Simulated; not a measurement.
# Cu2S (Fm-3m): phonons and vibrational spectra, part 2 of 3

How does Cu2S (Fm-3m) vibrate, and is this structure a minimum?

DFT PBEsol, scalar-relativistic, plane waves, PAW; PAW set soft_1.

So far. Step 3 (Tight relaxation): The forces vanish by symmetry and the pressure is -0.006 GPa, within the tolerances set. The cell now holds 13.65 Å³/atom. The relaxed cell has a = 5.471 Å (conventional setting).

## Step 4: Linear response at the zone centre

The zone centre comes first: it holds the modes that light can see, as far as symmetry allows. No field response is asked, since the mesh shows no gap.

The input, input.yaml:

```yaml
crystal:
  lattice:
    - [0.0, 2.735554283, 2.735554283]
    - [2.735554283, 0.0, 2.735554283]
    - [2.735554283, 2.735554283, 0.0]
  atoms:
    - { symbol: Cu, position: [0.75, 0.75, 0.75] }
    - { symbol: Cu, position: [0.25, 0.25, 0.25] }
    - { symbol: S, position: [0.0, 0.0, 0.0] }
kpoints:
  mp_grid: { grid: [16, 16, 16] }
hamiltonian:
  xc: pbesol
  pseudopotentials: { kind: paw, paw: { folder: soft_1 }, xc_functional: pbe }
scf:
  occupations: { method: methfessel_paxton, width: 0.2 }
output:
  eigenvalues: true
phonons:
  method: dfpt
```

The run is started by

```console
$ dft run input.yaml --threads 4 --pin off --max-ram 10240MiB --backend cpu --events-out ev --progress --plain --runs-dir out
```

Numbers of over 12 decimals in the logs are rounded to 6 here.

The log of the run:

```text
zone centre: on kpoints.mp_grid the ground state, and the responses unless they are solved on pairs of k-points, stand on 349 of the mesh's 4096 k-points, reduced under 8 symmetry operations, with k and −k counted as one. Each operation leaves every solved displacement unchanged or reverses it
[...]
Crystal: 3 atoms, lattice volume = 40.942 Å³
Basis set: ecut = 420 eV, 821 PW (Γ), exchange–correlation on 54×54×54 points (8 copies of the dense FFT grid, shifted against one another)
Bands: 27, of which v1, the nominal top of the filled ones, is band 22 counted from 1 (21 counted from 0)
Symmetry: 48 space group operations
k-points: 349 of 4096 (irreducible under 8 space group operations, time reversal used)
[...]
SCF iter   1: F=—  HF=-14063.117298 eV  |F-HF|=—  |Δ(HF+E_count)|=         —  Δρ=1.05e-1  dr2=2.74e0  ethr=3.10e-3  ⟨swp⟩=5.9  Hψ=41725  notcnv=0
[...]
SCF iter  10: F=-14062.698227 eV  HF=-14062.698227 eV  |F-HF|=1.82e-12  |Δ(HF+E_count)|=  3.64e-11  S|Δr|=    0.00e0  Δρ=3.26e-8  dr2=2.82e-13  ethr=1.00e-12  ⟨swp⟩=9.6  Hψ=52487  notcnv=0
SCF 1 converged in 10 iterations: F = -14062.698227 eV  dr2 = 2.82e-13
[...]
DFPT response loops at Γ: preconditioner auto → Kerker (q_TF=auto, 2.761 Å⁻¹) (partly filled bands, converged f_vac=0.041); β = 1.00, the filter's whole step (`scf.mixing.beta` (0.50) is not read by the response loops under this deck's `scf.mixing.preconditioner`; to damp them name `kerker` or `kerker_dos`, under which they read `scf.mixing.beta`, and type it under 1.00, their step now; both keys bind the ground state too); Broyden in place of MSR1
SCF converged after 10 iterations
[...]
Free energy (F): -14062.698227 eV
[...]
Internal energy: -14062.699130 eV  (E = F + TS)
E sigma→0 (E₀):  -14062.698453 eV
Entropy (-TS):   0.000903 eV (0.301 meV/atom)
Fermi energy:    13.541673 eV
[...]
--- Band table (eV; the first three rows and the last of 349) ---
  k-point 0: bands = [... 18 lower, 11.5000, 12.6183, 13.5249, 13.5249, 13.5249, 16.6435, 16.6435, 16.6435, ... 1 higher]
  k-point 1: bands = [... 18 lower, 11.4683, 12.5523, 13.4772, 13.4772, 13.5738, 16.6240, 16.7594, 16.7594, ... 1 higher]
  k-point 2: bands = [... 18 lower, 11.3778, 12.3402, 13.3629, 13.3629, 13.7080, 16.6542, 17.0597, 17.0597, ... 1 higher]
  k-point 348: bands = [... 18 lower, 10.8139, 10.8930, 11.7052, 11.7052, 17.5149, 18.0336, 18.0336, 18.2866, ... 1 higher]
--- Phonons (Γ-DFPT): 2 representative perturbations + reference, on 349 of 4096 k-points (Σ response iterations 7) ---
  k mesh reduced under 8 symmetry operations, with k and −k counted as one. Each operation leaves every solved displacement unchanged or reverses it
  ASR residual: 2.038e-5 → 0.000e0 eV/Å²; symmetrization residual: 6.890e-7 eV/Å²
  ASR residual per site (eV/Å²): 2.04e-5 2.04e-5 1.82e-5
  Γ frequencies (cm⁻¹): 0.00 0.00 0.00 81.42 81.42 81.42 121.80 121.80 121.80
  non-analytic LO–TO correction: not included (Born effective charges unavailable; polar crystals: no LO–TO splitting at Γ)
```

The job ended after 32 s (4 threads of Arm Neoverse V2, shared host; peak memory 1.3 GiB; 2 min of CPU time).

Numbers from this step:

```
sum-rule residual before enforcement                    : 2.04e-5 eV/Å²
point group                                             : m-3m
highest optical mode at the zone centre (no LO-TO term) : 121.8 cm⁻¹
lowest optical zone-centre mode                         : 81.42 cm⁻¹
```

Patterns of degenerate modes are one choice out of their space. Modes at Γ, with each element's share of the kinetic energy:

```tsv
mode	frequency (cm⁻¹)	symmetry	Cu %	S %
1	0.0	acoustic	80	20
2	0.0	acoustic	80	20
3	0.0	acoustic	80	20
4	81.4	T1u	20	80
5	81.4	T1u	20	80
6	81.4	T1u	20	80
7	121.8	T2g	100	0
8	121.8	T2g	100	0
9	121.8	T2g	100	0
```

Displacements in mode 6 (81.4 cm⁻¹), the largest set to 1:
```
Cu1  0.08  0.12 -0.25
Cu2  0.08  0.12 -0.25
S3  -0.33 -0.46  1.00
```

Displacements in mode 9 (121.8 cm⁻¹), the largest set to 1:
```
Cu1  0.00 -1.00  0.66
Cu2  0.00  1.00 -0.66
S3   0.00  0.00  0.00
```

Before it was imposed, the acoustic sum rule was missed by 2.0e-5 eV/Å². Small misses are needed for a sound result but don't prove that mesh and cutoff are converged. The lowest optical mode is real, 81.4 cm⁻¹.

## Step 5: Response at finite wavevector

Stability and thermal properties need the whole zone. Linear response on a 4×4×4 q mesh gives force constants as far as a supercell of that size would.

input.yaml: that of step 4 with these lines changed.

```diff
@@ -20 +20,8 @@
   method: dfpt
+  qmesh: [4, 4, 4]
+  temperatures: { t_max: 1000, t_step: 50 }
+  qpath:
+    path:
+      - [[0.0, 0.0, 0.0], [0.5, 0.0, 0.5], [0.625, 0.25, 0.625]]
+      - [[0.375, 0.375, 0.75], [0.0, 0.0, 0.0], [0.5, 0.5, 0.5], [0.5, 0.25, 0.75], [0.5, 0.0, 0.5]]
+    npoints: 10
```

The log of the run:

```text
Warning: phonons: the dynamical matrix that this run interpolates holds no multipole term above the dipole-dipole one, and a site of this crystal is no centre of inversion, so its interpolated transverse optical and acoustic branches and sound speeds can stay off near Gamma, and the density of states and the thermodynamics with them. What a run solves at a wave vector of phonons.qpoints, Gamma apart, where the deck admits one, is free of this, and under fd what a larger phonons.supercell samples
[...]
Crystal: 3 atoms, lattice volume = 40.942 Å³
Basis set: ecut = 420 eV, 821 PW (Γ), exchange–correlation on 54×54×54 points (8 copies of the dense FFT grid, shifted against one another)
Bands: 27, of which v1, the nominal top of the filled ones, is band 22 counted from 1 (21 counted from 0)
Symmetry: 48 space group operations
k-points: 145 of 4096
[...]
SCF iter   1: F=—  HF=-14063.117292 eV  |F-HF|=—  |Δ(HF+E_count)|=         —  Δρ=1.05e-1  dr2=2.74e0  ethr=3.10e-3  ⟨swp⟩=5.9  Hψ=17340  notcnv=0
[...]
SCF iter  10: F=-14062.698227 eV  HF=-14062.698227 eV  |F-HF|=7.28e-12  |Δ(HF+E_count)|=  3.82e-11  S|Δr|=    0.00e0  Δρ=2.91e-8  dr2=2.42e-13  ethr=1.00e-12  ⟨swp⟩=9.3  Hψ=21807  notcnv=0
SCF 1 converged in 10 iterations: F = -14062.698227 eV  dr2 = 2.42e-13
[...]
SCF iter  10: F=-14062.698227 eV  HF=-14062.698227 eV  |F-HF|=7.28e-12  |Δ(HF+E_count)|=    0.00e0  S|Δr|=    0.00e0  Δρ=1.28e-8  dr2=5.58e-14  ethr=1.00e-12  ⟨swp⟩=2.9  Hψ=8030  notcnv=0
SCF 2 converged in 10 iterations: F = -14062.698227 eV  dr2 = 5.58e-14
k-points: 349 of 4096 (irreducible under 8 space group operations, time reversal used)
[...]
SCF iter   5: F=-14062.698488 eV  HF=-14062.698488 eV  |F-HF|=6.55e-11  |Δ(HF+E_count)|=  1.38e-10  Δρ=3.69e-7  dr2=8.22e-11  ethr=1.00e-12  ⟨swp⟩=7.1  Hψ=39429  notcnv=0
WARN: a fill by count may have filled part of one level: at k-index 0 the highest filled band, 13.524985 eV, and the lowest empty band, 13.524985 eV, stand 1.066e-14 eV apart, within the solve's uncertainty, 1.000e-5 eV. If they are one level, whatever splits it, however little, can move the result. A smearing (`scf.occupations.method` with a `width`) well over the split that the run's distortions make, where the dec [...]
SCF 3 converged in 5 iterations: F = -14062.698488 eV  dr2 = 8.22e-11
NSCF: frozen V_eff on 165 k-points
phonons: the run's symmetry doesn't show that the Born effective charges vanish, and it interpolates frequencies without the dipole-dipole term. In a polar insulator or semiconductor they then lack LO-TO splitting, and the branches near Gamma, sound speeds, density of states, thermodynamics and thermal conductivity can be off. Where the input admits it, phonons.dielectric: true or phonons.non_analytic_term supplies t [...]
[...]
WARN: eigensolver did not converge (k=1): 1 band(s) unlocked after 20 sweeps at ethr=1.62e-12 eV (storage-precision floor; scheduled 1.00e-12 eV) (lowest unlocked band 26, counted from 0; max residual 2.71e-5 eV among the unlocked bands, 2.71e-5 eV over every band; other slots of this pass that fall short are told together in one closing line; warning suppressed until the next SCF loop or pass starts)
[...]
DFPT response loops at q = (0, 0, 0) (fractional): preconditioner auto → Kerker (q_TF=auto, 2.761 Å⁻¹) (partly filled bands, converged f_vac=0.041); β = 1.00, the filter's whole step (`scf.mixing.beta` (0.50) is not read by the response loops under this deck's `scf.mixing.preconditioner`; to damp them name `kerker` or `kerker_dos`, under which they read `scf.mixing.beta`, and type it under 1.00, their step now; both keys bind the ground state too); Broyden in place of MSR1
[...]
phonons.qmesh, q = [0.0000, 0.2500, -0.5000]: its response loops start from zero, take more passes and end by a threshold: the memory limit or budget leaves too little room for the subspace of the ground state's own states beside the solves, or none could be made (phonons.method)
[...]
SCF converged after 10 iterations
[...]
Free energy (F): -14062.698227 eV
[...]
Internal energy: -14062.699130 eV  (E = F + TS)
E sigma→0 (E₀):  -14062.698453 eV
Entropy (-TS):   0.000903 eV (0.301 meV/atom)
Fermi energy:    13.541673 eV
[...]
--- Band table (eV; the first three rows and the last of 145) ---
  k-point 0: bands = [... 18 lower, 11.5000, 12.6183, 13.5249, 13.5249, 13.5249, 16.6435, 16.6435, 16.6435, ... 1 higher]
  k-point 1: bands = [... 18 lower, 11.4683, 12.5523, 13.4772, 13.4772, 13.5738, 16.6240, 16.7594, 16.7594, ... 1 higher]
  k-point 2: bands = [... 18 lower, 11.3778, 12.3402, 13.3629, 13.3629, 13.7080, 16.6542, 17.0597, 17.0597, ... 1 higher]
  k-point 144: bands = [... 18 lower, 10.8139, 10.8930, 11.7052, 11.7052, 17.5149, 18.0336, 18.0336, 18.2866, ... 1 higher]
--- Phonons (Γ-DFPT): 2 representative perturbations + reference (Σ response iterations 7) ---
  ASR residual: 2.156e-5 → 0.000e0 eV/Å²; symmetrization residual: 3.271e-8 eV/Å²
  ASR residual per site (eV/Å²): 1.80e-5 1.80e-5 2.16e-5
  Γ frequencies (cm⁻¹): 0.00 0.00 0.00 81.42 81.42 81.42 121.80 121.80 121.80
--- Phonons (arbitrary-q DFPT): 8 irreducible q on the 4×4×4 mesh ---
  q = [0.0000, 0.0000, 0.0000] (star 1, of the zone-centre solve; hermiticity 3.46e-8, symmetrization 1.21e-12): -0.00 0.00 0.00 81.42 81.42 81.42 121.80 121.80 121.80
  q = [0.0000, 0.0000, 0.2500] (star 8, 2 solved perturbations on 2176 of 4096 k-point pairs; hermiticity 3.32e-7, symmetrization 2.20e-12): 28.65 28.65 94.07 102.99 107.59 107.59 174.37 174.37 263.51
[...]
q = [0.0000, 0.2500, 0.2500] (star 6, 4 solved perturbations in 3616 linear systems a pass and spin channel, the states on 1160 of 4096 k-point pairs; hermiticity 6.93e-7, symmetrization 1.51e-12): 42.32 42.32 93.84 93.84 99.81 107.76 219.79 219.79 259.48
[...]
sum rule: each row above includes the acoustic sum rule's correction from the zone centre's row sums; it moved no ω² by more than (0.43 cm⁻¹)²
  mesh force constants: q→R imaginary residual 3.67e-18; ASR residual 2.156e-5 → 0.000e0 eV/Å²; symmetrization residual 2.665e-15 eV/Å²
  interpolated dispersion: 62 rows × 9 modes
  density of states and harmonic sums: on the 20×20×20 q-mesh, interpolated from the force constants of a 4×4×4 supercell (no non-analytic term)
  largest difference from the sums on the solved wave vectors: F 3.43e-3 eV, S 7.43e-6 and C_V 4.01e-6 eV/K
  zero-point energy: 0.076904 eV/cell   skipped modes (ω ≤ 0): 3   left out of the sums: 4.17e-5 of the cell's modes: C_V's classical limit lies that fraction below 3 k_B per atom; for a crystal, a wire or a layer, F and S can be off by more, and a phonons.interpolated_qmesh denser along its periods is the remedy for the sampling
```

Wall time 31 min (4 threads); peak memory 6.8 GiB.

This step gave:

```
sum-rule residual before enforcement                    : 2.16e-5 eV/Å²
lowest frequency on the path                            : 0 cm⁻¹
highest frequency on the path or at a solved wavevector : 312.6 cm⁻¹
mean frequency                                          : 137.8 cm⁻¹
Debye temperature (second moment)                       : 304 K
logarithmic mean frequency                              : 110.9 cm⁻¹
lowest mode on the q mesh (acoustic modes at Γ apart)   : 24.72 cm⁻¹
zero-point energy per atom                              : 25.63 meV
heat capacity at 300 K                                  : 23.75 J/(mol atoms K)
vibrational entropy at 300 K                            : 41.31 J/(mol atoms K)
```

Frequencies (cm⁻¹) solved at each irreducible wavevector; negative means imaginary. Frequencies by wavevector, by row:

```tsv
q in reciprocal lattice units	star	mode 1	mode 2	mode 3	mode 4	mode 5	mode 6	mode 7	mode 8	mode 9
0 0 0	1	0	0	0	81.4	81.4	81.4	121.8	121.8	121.8
0 0 0.25	8	28.6	28.6	94.1	103	107.6	107.6	174.4	174.4	263.5
0 0 -0.5	4	24.7	24.7	63	102.9	102.9	130.9	205.7	205.7	312.6
0 0.25 0.25	6	42.3	42.3	93.8	93.8	99.8	107.8	219.8	219.8	259.5
0 0.25 -0.5	24	37.6	63.1	67.6	91.6	92.3	130.1	241.9	266.3	300.6
0 0.25 -0.25	12	38.4	64.7	75.7	89.8	103.3	123.5	217.4	264.2	290.8
0 -0.5 -0.5	3	28.5	28.5	68.4	85.9	85.9	137.9	262.6	262.6	306.7
0.25 -0.5 -0.25	6	59	59.7	74.2	74.2	93.9	133.3	275.6	288.6	288.6
```

Interpolated from a 4×4×4 q mesh. The phonon branches at the labelled points (cm⁻¹):

```tsv
point	branch 1	branch 2	branch 3	branch 4	branch 5	branch 6	branch 7	branch 8	branch 9
Γ	0	0	0	81	81	81	122	122	122
halfway	42	42	94	94	100	108	220	220	260
X	28	28	68	86	86	138	262	262	307
halfway	30	50	65	86	88	137	260	272	305
U	34	60	69	83	92	134	252	290	298
jump to K	34	60	69	83	92	134	252	290	298
halfway	34	56	85	99	110	111	188	232	271
Γ	0	0	0	81	81	81	122	122	122
halfway	29	29	94	103	108	108	174	174	264
L	25	25	63	103	103	131	206	206	313
halfway	44	61	65	89	97	130	237	260	306
W	59	60	74	74	94	133	276	289	289
halfway	47	53	64	83	91	136	269	271	302
X	28	28	68	86	86	138	262	262	307
```

The phonon branches as a text plot (rows in cm⁻¹):

```
    306 |         ********                     *********     ****
    293 |        *        *****               *         *****
    280 |       *       **  *  *             *          * ****
    267 |           ****     ** *           *          * *  *****
    254 |      * ***   ****    *                      * *
    241 |       *          **    *                   ***
    228 |    **              ** *          *        **
    215 |      *                  **              ***
    202 |    **                * *        *   *****
    189 |   *                   *            *
    176 |   *                     **        *
    163 |                        *  *      *
    150 |  *                        *    *
    137 |         **********      **      *      ***   **********
    124 |***    **          ****    ******    ***   ***
    111 |   ****               ******     *****
     98 | *******        *************  *****  ***************
     85 |**      ******************* ****  * **       ***   *****
     72 |   *     ****** ******           *    **      *****   **
     59 |  *            *********   *            **************
     46 |    *****     *         *       *         ** **     **
     33 | * *     ********************  *  *****  ****         **
     20 | **                      ****   **     ***
      7 |*                           ****
         Γ           X  U|K            Γ         L        W     X
```

Tetrahedra on a 20×20×20 mesh, mean over bins of 5 cm-1. Interpolated from a 4×4×4 q mesh. Table of phonon density of states by wavenumber; read off at these points:

wavenumber (cm⁻¹), phonon density of states (1/cm⁻¹/cell) and a bar:
```
        2      0.000 
       18      0.002 #
       32      0.041 ###########
       38      0.070 ###################
       48      0.046 ############
       62      0.089 ########################
       78      0.034 #########
       92      0.097 ##########################
       98      0.112 ##############################
      108      0.033 #########
      122      0.024 ######
      132      0.063 #################
      138      0.010 ###
      152      0.002 #
      162      0.003 #
      178      0.005 #
      192      0.008 ##
      208      0.016 ####
      222      0.019 #####
      238      0.023 ######
      252      0.028 #######
      268      0.025 #######
      282      0.021 ######
      298      0.057 ###############
      312      0.004 #
```

[end of part 2 of 3]

[Logs are printed without paths, hosts, clocks, repeated set-up lines and the standing remarks that a program may print on its own settings, such as how far it seeks lower states.]

[Hosts, paths, dates, database ids (printed as entryN), source tags and the programs' standing remarks are cut or masked in the printed files.]
